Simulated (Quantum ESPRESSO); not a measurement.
Entries from a set of simulations; values are calculated unless marked as measured. Some values are withheld and marked by numbers in brackets.

```cif
data_cdcl2
_symmetry_space_group_name_H-M 'P 1'
_symmetry_Int_Tables_number 1
_cell_length_a 3.8930
_cell_length_b 3.8916
_cell_length_c 17.8208
_cell_angle_alpha 90.000
_cell_angle_beta 90.000
_cell_angle_gamma 89.909
_cell_volume 269.98
loop_
_atom_site_label
_atom_site_type_symbol
_atom_site_fract_x
_atom_site_fract_y
_atom_site_fract_z
_atom_site_occupancy
Cl1 Cl 0.33885 0.16915 0.58481 1
Cd2 Cd 0.83934 0.16696 0.49996 1
Cl3 Cl 0.83501 0.66719 0.41510 1
_calc_subject 'Bands by layer and vacuum level of monolayer CdCl2'
_calc_method 'DFT, PBEsol, plane waves, ultrasoft GBRV pseudopotentials, scalar-relativistic'
_calc_program 'Quantum ESPRESSO 7.5'
_calc_settings_of_one_run 'cutoff 544.2 eV, 8×8×1 k-mesh, fd occupations, smearing width 0.02 eV, gbrv-pbesol-1.5, 21 bands, photon energies (21.2, 40.8, 1486.7, 8047.8) eV, gaussian fwhm 0.3 eV, lorentzian fwhm at zero 0.05 eV, lorentzian slope 0.05 eV per eV, sample temperature 300 K, light linear, emission gaussian fwhm 0.8 eV, DOS method Gaussian'
_calc_notes 'Spin–orbit coupling is left out, which matters for the heavy atoms here. The affinity uses the Kohn–Sham gap, which is too small, so the true affinity is lower and the true ionisation potential usually higher.'
_calc_ionisation_potential '[1]'
_calc_electron_affinity_kohn_sham '[2]'
```

Fill in the bracketed values.

[1] ionisation potential (CdCl2): 7.87 eV. The valence top of monolayer CdCl2 lies 7.87 eV below the vacuum and the lowest empty level 4.20 eV.
[2] electron affinity (Kohn–Sham) (CdCl2): 4.20 eV. The valence top of monolayer CdCl2 lies 7.87 eV below the vacuum and the lowest empty level 4.20 eV.

Wall times in the study that this comes from, which may hold more runs than are used here (CdCl2, 3 atoms, cutoff 544.2 eV), on shared hosts:

| program | run | level | k-mesh | hardware | wall time |
| --- | --- | --- | --- | --- | --- |
| Quantum ESPRESSO's pw.x | SCF | PBEsol | 6×6×6 | 4 MPI ranks of Intel Xeon Platinum 8488C (Sapphire Rapids) | 14 s |
| Quantum ESPRESSO's pw.x | cell relaxation | PBEsol+D3(BJ) | 6×6×1 | 4 MPI ranks of Intel Xeon Platinum 8488C (Sapphire Rapids) | 5.4 min |
| Quantum ESPRESSO's pw.x | SCF | PBEsol | 8×8×1 | 4 MPI ranks of Intel Xeon Platinum 8488C (Sapphire Rapids) | 33 s |
| Quantum ESPRESSO's pp.x and average.x | post-processing | PBEsol | 8×8×1 | 1 thread of Intel Xeon Platinum 8488C (Sapphire Rapids) | 3.8 s |
| Quantum ESPRESSO's projwfc.x | projections | PBEsol | 8×8×1 | 4 MPI ranks of Intel Xeon Platinum 8488C (Sapphire Rapids) | 1.9 s |
| Quantum ESPRESSO's pw.x | bands at fixed density | PBEsol | – | 4 MPI ranks of Intel Xeon Platinum 8488C (Sapphire Rapids) | 31 s |

Each time is that of one step. Some steps read the files of earlier runs, which need not all be listed here.

[Logs are printed without paths, hosts, clocks, repeated set-up lines and the standing remarks that a program may print on its own settings, such as how far it seeks lower states.]

[Hosts, paths, dates, database ids (printed as entryN), source tags and the programs' standing remarks are cut or masked in the printed files.]

[Maps of the electrostatic potential energy from the unnamed code leave out the sawtooth potential of an applied field or a dipole correction, so their vacuum need not be flat; work functions include it.]
